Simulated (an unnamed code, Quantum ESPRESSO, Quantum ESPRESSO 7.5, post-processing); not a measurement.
# Nb(110), 5 layers: capacitance across a vacuum gap

How does the Fermi level of Nb(110), 5 layers move as charge is added against a counter-electrode?

Program: Quantum ESPRESSO 7.5. Level of theory: plane-wave DFT, PBE, GBRV ultrasoft pseudopotentials (geometry by the unnamed code with PAW datasets; geometry under PBE). Results are calculated unless marked as measured.

Experimental background.

For Nb (clean (110) face), “Anisotropic work function of elemental crystals” (2019, arxiv:1902.07811) quotes earlier work: work function (clean (110) face) 4.63 eV.

Report form: the programs' logs are mostly left out.

### Step 1. Starting point

The cell holds 5 atoms: 5 Nb. Cell: a = 2.858 Å, b = 2.858 Å, c = 24.334 Å, α = 90.0°, β = 90.0°, γ = 70.5°. It derives from Nb. Vacuum lies along c.

### Step 2. Relaxation with the unnamed code

The geometry comes first, from a plane-wave PAW code, so that the later runs on this slab share one structure.

input.yaml reads:

```yaml
crystal:
  lattice:
    - [2.3334523779, -1.65, 0.0]
    - [2.3334523779, 1.65, 0.0]
    - [0.0, 0.0, 24.3338095117]
  atoms:
    - { symbol: Nb, position: [0.0, 0.0, 0.3082131467] }
    - { symbol: Nb, position: [0.5, 0.5, 0.4041065733] }
    - { symbol: Nb, position: [0.0, 0.0, 0.5] }
    - { symbol: Nb, position: [0.5, 0.5, 0.5958934267] }
    - { symbol: Nb, position: [0.0, 0.0, 0.6917868533] }
kpoints:
  mp_grid: { grid: [10, 10, 1] }
hamiltonian:
  xc: pbe
scf:
  occupations: { method: fermi_dirac, width: 0.1 }
  convergence: { dr2_threshold: 1.0e-08 }
efield:
  axis: 3
  dipole_correction: true
  ramp_position: 0.97
  ramp_width: 0.04
relax:
  f_tol: 0.01
  constraints: [{ sites: [0, 1, 2] }]
output:
  write_potential: true
  write_density: true
  volumetric_format: npy
```

Started as:

```console
> dft run input.yaml --threads 4 --pin off --max-ram 8192MiB --backend cpu --events-out ev --progress --plain --runs-dir out
```

Elapsed: 35 s, on 4 threads of Intel Xeon Platinum 8259CL at 2.50GHz (Skylake/Cascade Lake), shared host; peak memory 0.61 GiB.

Step by step:

```tsv
step	energy less that of the first step (eV)	largest force component (eV/Å)
1	0.0000	0.3923
2	-0.0008	0.4542
3	-0.0165	0.0132
4	-0.0165	0.0052
```

The atoms that moved most (Å):

```tsv
atom	dx	dy	dz	length
Nb5	0.000	0.000	-0.058	0.058
Nb4	0.000	0.000	0.034	0.034
```

Final coordinates:

```cif
data_structure
_symmetry_space_group_name_H-M 'P 1'
_symmetry_Int_Tables_number 1
_cell_length_a 2.8579
_cell_length_b 2.8579
_cell_length_c 24.3338
_cell_angle_alpha 90.000
_cell_angle_beta 90.000
_cell_angle_gamma 70.529
_cell_volume 187.38
loop_
_atom_site_label
_atom_site_type_symbol
_atom_site_fract_x
_atom_site_fract_y
_atom_site_fract_z
_atom_site_occupancy
Nb1 Nb 0.00000 0.00000 0.30821 1
Nb2 Nb 0.50000 0.50000 0.40411 1
Nb3 Nb 0.00000 0.00000 0.50000 1
Nb4 Nb 0.50000 0.50000 0.59730 1
Nb5 Nb 0.00000 0.00000 0.68939 1
```

The relaxation lowers the energy by 3 meV an atom. Held were the atoms numbered 1, 2 and 3; the forces quoted are those on the free ones.

Read from the output:

- free energy: -22759.4968 eV
- energy at zero smearing: -22759.3735 eV
- smearing term TS: 0.2466 eV
- Fermi energy: 6.377 eV
- symmetry operations: 4
- work function of the upper face: 4.491 eV
- work function of the lower face: 4.550 eV
- dipole along the normal: 0.002521 e·Å

### Step 3. Ground state: charge -0.0231 e

ESM with bc3 puts vacuum below and a metal electrode at the cell's upper end, z = c/2, which holds the counter charge and sets the zero of potential. tot_charge counts missing electrons, so a negative value adds electrons. The energies and forces that the log prints for charged cells are not used here.

Level of this step: plane-wave DFT, PBE, GBRV ultrasoft pseudopotentials (Quantum ESPRESSO 7.5).

q0.in reads:

```
&control
  prefix = 'q0'
  outdir = './out'
  pseudo_dir = './pseudo'
  calculation = 'scf'
  tprnfor = .true.
/
&system
  ibrav = 0
  nat = 5
  ntyp = 1
  ecutwfc = 40
  ecutrho = 200
  occupations = 'smearing'
  smearing = 'mv'
  degauss = 0.02
  assume_isolated = 'esm'
  esm_bc = 'bc3'
  tot_charge = -0.0231
/
&electrons
  conv_thr = 1e-08
  mixing_beta = 0.4
  electron_maxstep = 120
  mixing_mode = 'local-TF'
/
ATOMIC_SPECIES
  Nb  92.9064  nb_pbe_v1.uspp.F.UPF
CELL_PARAMETERS angstrom
  2.33345237790000 -1.65000000000000 0.00000000000000
  2.33345237790000 1.65000000000000 0.00000000000000
  0.00000000000000 0.00000000000000 24.33380951170000
ATOMIC_POSITIONS crystal
  Nb  0.000000000000 0.000000000000 -0.087851116028
  Nb  0.500000000000 0.500000000000 0.008042310572
  Nb  0.000000000000 0.000000000000 0.103935737272
  Nb  0.500000000000 0.500000000000 0.201239512741
  Nb  -0.000000000000 0.000000000000 0.293326547139
K_POINTS automatic
  10 10 1 0 0 0
```

Started as:

```console
> OMP_NUM_THREADS=1 mpirun -n 4 pw.x -nk 4 -in q0.in > q0.out
```

Read from the output:

| Item | Value |
| --- | --- |
| Fermi energy | -3.020 eV |
| slope of the potential below | -0.004226 eV/Å |
| vacuum line at the lower end of the cell, over the Fermi level | 4.640 eV |
| slope of the potential above | -0.5309 eV/Å |
| vacuum line at the upper end of the cell, over the Fermi level | 3.023 eV |

The potential energy, planar mean oscillates, so the rows of the table below give means over windows of 2.36 Å about each position, cut where the curve ends. Its maxima inside the range that stand out by 2 % of the span (Å: eV): -1.0: -1.14, 1.4: -1.15, 3.7: -0.909, 6.0: -1.93, 9.8: 4.07. Its minima: -2.1: -31.2, 0.2: -31.0, 2.5: -30.8, 4.8: -30.8, 7.1: -31.1.

Electrostatic potential energy of an electron; zero at the Fermi level. The potential energy, planar mean by z; means over each step:

```tsv
z (Å)	potential energy, planar mean (eV)
-10.99	4.64
-8.63	4.63
-6.27	4.60
-3.91	1.61
-1.55	-13.9
0.81	-13.8
3.17	-13.6
5.53	-14.6
7.89	-10.9
10.25	3.84
```

The run needed 36 iterations to bring the estimated error under 1e-08 Ry.

Inside the slab this potential holds the local part of the pseudopotentials, which can be repulsive at the nuclei; only its value in the vacuum has a meaning of its own.

Gauss's law asks for a slope of 180.95 q/A = -0.543 eV/Å in the gap; the run gives -0.531.

### Step 4. SCF with pw.x: charge -0.0116 e

The charge is stepped; where the run before has converged, its density is the start.

q1.in, as its differences from the input of step 3:

```diff
@@ -1,3 +1,3 @@
 &control
-  prefix = 'q0'
+  prefix = 'q1'
   outdir = './out'
@@ -18,3 +18,3 @@
   esm_bc = 'bc3'
-  tot_charge = -0.0231
+  tot_charge = -0.0116
 /
@@ -25,2 +25,3 @@
   mixing_mode = 'local-TF'
+  startingpot = 'file'
 /
```

Started as:

```console
> cp -r out/q0.save out/q1.save
> OMP_NUM_THREADS=1 mpirun -n 4 pw.x -nk 4 -in q1.in > q1.out
```

Numbers from this step:

* Fermi energy: -3.767 eV
* slope of the potential below: -0.003057 eV/Å
* vacuum line at the lower end of the cell, over the Fermi level: 4.633 eV
* slope of the potential above: -0.2637 eV/Å
* vacuum line at the upper end of the cell, over the Fermi level: 3.769 eV

The electrode's potential over the Fermi level goes from 3.023 to 3.769 eV, the far face's from 4.640 to 4.633 eV.

### Step 5. Self-consistent run

q2.in, as its differences from the input of step 4:

```diff
@@ -1,3 +1,3 @@
 &control
-  prefix = 'q1'
+  prefix = 'q2'
   outdir = './out'
@@ -18,3 +18,3 @@
   esm_bc = 'bc3'
-  tot_charge = -0.0116
+  tot_charge = 0.0
 /
```

Started as:

```console
> cp -r out/q1.save out/q2.save
> OMP_NUM_THREADS=1 mpirun -n 4 pw.x -nk 4 -in q2.in > q2.out
```

Read from the output:

| Item | Value |
| --- | --- |
| Fermi energy | -4.543 eV |
| vacuum line at the lower end of the cell, over the Fermi level | 4.634 eV |
| slope of the potential above | 0.006838 eV/Å |
| vacuum line at the upper end of the cell, over the Fermi level | 4.545 eV |

The run needed 32 iterations to bring the estimated error under 1e-08 Ry.

The electrode's potential over the Fermi level goes from 3.769 to 4.545 eV, the far face's from 4.633 to 4.634 eV.

### Step 6. SCF with pw.x: charge 0.0116 e

q3.in, as its differences from the input of step 5:

```diff
@@ -1,3 +1,3 @@
 &control
-  prefix = 'q2'
+  prefix = 'q3'
   outdir = './out'
@@ -18,3 +18,3 @@
   esm_bc = 'bc3'
-  tot_charge = 0.0
+  tot_charge = 0.0116
 /
```

Started as:

```console
> cp -r out/q2.save out/q3.save
> OMP_NUM_THREADS=1 mpirun -n 4 pw.x -nk 4 -in q3.in > q3.out
```

Read from the output:

| Quantity | Value |
| --- | --- |
| Fermi energy | -5.337 eV |
| vacuum line at the lower end of the cell, over the Fermi level | 4.630 eV |
| slope of the potential above | 0.2781 eV/Å |
| vacuum line at the upper end of the cell, over the Fermi level | 5.339 eV |

The electrode's potential over the Fermi level goes from 4.545 to 5.339 eV, the far face's from 4.634 to 4.630 eV.

### Step 7. Self-consistent run: charge 0.0231 e

q4.in, as its differences from the input of step 6:

```diff
@@ -1,3 +1,3 @@
 &control
-  prefix = 'q3'
+  prefix = 'q4'
   outdir = './out'
@@ -18,3 +18,3 @@
   esm_bc = 'bc3'
-  tot_charge = 0.0116
+  tot_charge = 0.0231
 /
```

Started as:

```console
> cp -r out/q3.save out/q4.save
> OMP_NUM_THREADS=1 mpirun -n 4 pw.x -nk 4 -in q4.in > q4.out
```

This step gave:

```
Fermi energy                                                   : -6.141 eV
vacuum line at the lower end of the cell, over the Fermi level : 4.631 eV
slope of the potential above                                   : 0.5476 eV/Å
vacuum line at the upper end of the cell, over the Fermi level : 6.143 eV
```

The electrode's potential over the Fermi level goes from 5.339 to 6.143 eV, the far face's from 4.630 to 4.631 eV.

### Step 8. SCF with pw.x: charge 0.0462 e

q5.in, as its differences from the input of step 7:

```diff
@@ -1,3 +1,3 @@
 &control
-  prefix = 'q4'
+  prefix = 'q5'
   outdir = './out'
@@ -18,3 +18,3 @@
   esm_bc = 'bc3'
-  tot_charge = 0.0231
+  tot_charge = 0.0462
 /
```

Started as:

```console
> cp -r out/q4.save out/q5.save
> OMP_NUM_THREADS=1 mpirun -n 4 pw.x -nk 4 -in q5.in > q5.out
```

Read from the output:

- Fermi energy: -7.795 eV
- vacuum line at the lower end of the cell, over the Fermi level: 4.628 eV
- slope of the potential above: 1.090 eV/Å
- vacuum line at the upper end of the cell, over the Fermi level: 7.797 eV

The electrode's potential over the Fermi level goes from 6.143 to 7.797 eV, the far face's from 4.631 to 4.628 eV.

Gauss's law asks for a slope of 180.95 q/A = 1.086 eV/Å in the gap; the run gives 1.090.

Each curve counts from the Fermi level of its own run.

The potential energy (potential at -0.0231 e) oscillates, so the rows of the table below give means over windows of 2.36 Å about each position, cut where the curve ends. Its maxima inside the range that stand out by 2 % of the span (Å: eV): -1.0: -1.14, 1.4: -1.15, 3.7: -0.909, 6.0: -1.93, 9.8: 4.07. Its minima: -2.1: -31.2, 0.2: -31.0, 2.5: -30.8, 4.8: -30.8, 7.1: -31.1.

The runs together. Potential energy against z; means over each step:

```tsv
z (Å)	potential at -0.0231 e (eV)	potential at -0.0116 e (eV)	potential at 0 e (eV)	potential at 0.0116 e (eV)	potential at 0.0231 e (eV)	potential at 0.0462 e (eV)
-10.99	4.64	4.63	4.63	4.63	4.63	4.63
-8.63	4.63	4.63	4.63	4.63	4.63	4.63
-6.27	4.60	4.60	4.61	4.61	4.61	4.61
-3.91	1.61	1.61	1.61	1.61	1.62	1.62
-1.55	-13.9	-13.9	-13.9	-13.9	-13.9	-13.9
0.81	-13.8	-13.8	-13.8	-13.8	-13.8	-13.8
3.17	-13.6	-13.6	-13.6	-13.6	-13.6	-13.6
5.53	-14.6	-14.6	-14.6	-14.6	-14.6	-14.6
7.89	-10.9	-10.9	-10.9	-10.9	-10.9	-10.9
10.25	3.84	4.11	4.39	4.68	4.98	5.63
```

### Step 9. Potential against charge, and the capacitance

Read from the output:

```
mean capacitance (straight-line fit) : 3.017 μF/cm²
effective gap ε₀/C                   : 2.935 Å
```

Electrode's potential less the Fermi level against charge of the slab:

```tsv
charge of the slab (1e13 e/cm²)	electrode's potential less the Fermi level (eV)
-3.00	3.02
-1.51	3.77
0.00	4.54
1.51	5.34
3.00	6.14
6.00	7.80
```

The differential capacitance by charge of the slab:

```tsv
charge of the slab (1e13 e/cm²)	differential capacitance (μF/cm²)
-2.25	3.20
-0.75	3.11
0.75	3.04
2.25	2.98
4.50	2.91
```

### Step 10. SCF with pw.x: constant Fermi level -4.5 eV

GC-SCF turns the question round: the Fermi level is set (gcscf_mu, against the electrode) and the charge is found.

mu0.in, as its differences from the input of step 8:

```diff
@@ -1,3 +1,3 @@
 &control
-  prefix = 'q5'
+  prefix = 'mu0'
   outdir = './out'
@@ -18,10 +18,14 @@
   esm_bc = 'bc3'
-  tot_charge = 0.0462
+  lgcscf = .true.
+  gcscf_mu = -4.5
+  gcscf_conv_thr = 0.001
 /
 &electrons
-  conv_thr = 1e-08
-  mixing_beta = 0.4
-  electron_maxstep = 120
-  mixing_mode = 'local-TF'
-  startingpot = 'file'
+  conv_thr = 1e-09
+  mixing_beta = 0.2
+  electron_maxstep = 160
+  mixing_mode = 'TF'
+  diagonalization = 'rmm-davidson'
+  diago_rmm_conv = .false.
+  diago_full_acc = .true.
 /
```

Started as:

```console
> OMP_NUM_THREADS=1 mpirun -n 4 pw.x -nk 4 -in mu0.in > mu0.out
```

Numbers from this step:

```
Fermi energy                                                   : -4.500 eV
charge found by GC-SCF                                         : -6.11e-4 e
vacuum line at the lower end of the cell, over the Fermi level : 4.629 eV
slope of the potential above                                   : -0.007428 eV/Å
vacuum line at the upper end of the cell, over the Fermi level : 4.502 eV
```

The potential energy, planar mean oscillates, so the rows of the table below give means over windows of 2.36 Å about each position, cut where the curve ends. Its maxima inside the range that stand out by 2 % of the span (Å: eV): -1.0: -1.14, 1.4: -1.15, 3.7: -0.908, 6.0: -1.92. Its minima: -2.1: -31.2, 0.2: -31.0, 2.5: -30.8, 4.8: -30.8, 7.1: -31.1.

Electrostatic potential energy of an electron; zero at the Fermi level. Potential energy, planar mean against z; means over each step:

```tsv
z (Å)	potential energy, planar mean (eV)
-10.99	4.63
-8.63	4.62
-6.27	4.60
-3.91	1.61
-1.55	-13.9
0.81	-13.8
3.17	-13.6
5.53	-14.6
7.89	-10.9
10.25	4.37
```

Gauss's law asks for a slope of 180.95 q/A = -0.014 eV/Å in the gap; the run gives -0.007.

### Step 11. Self-consistent run: constant Fermi level -5.5 eV

mu1.in, as its differences from the input of step 10:

```diff
@@ -1,3 +1,3 @@
 &control
-  prefix = 'mu0'
+  prefix = 'mu1'
   outdir = './out'
@@ -19,3 +19,3 @@
   lgcscf = .true.
-  gcscf_mu = -4.5
+  gcscf_mu = -5.5
   gcscf_conv_thr = 0.001
```

Started as:

```console
> OMP_NUM_THREADS=1 mpirun -n 4 pw.x -nk 4 -in mu1.in > mu1.out
```

Read from the output:

```
Fermi energy                                                   : -5.500 eV
charge found by GC-SCF                                         : 0.01397 e
vacuum line at the lower end of the cell, over the Fermi level : 4.627 eV
slope of the potential above                                   : 0.3336 eV/Å
vacuum line at the upper end of the cell, over the Fermi level : 5.502 eV
```

Gauss's law asks for a slope of 180.95 q/A = 0.328 eV/Å in the gap; the run gives 0.334.

[end of part 1 of 2]

[Logs are printed without paths, hosts, clocks, repeated set-up lines and the standing remarks that a program may print on its own settings, such as how far it seeks lower states.]

[Hosts, paths, dates, database ids (printed as entryN), source tags and the programs' standing remarks are cut or masked in the printed files.]

[Maps of the electrostatic potential energy from the unnamed code leave out the sawtooth potential of an applied field or a dipole correction, so their vacuum need not be flat; planar profiles and work functions include it.]
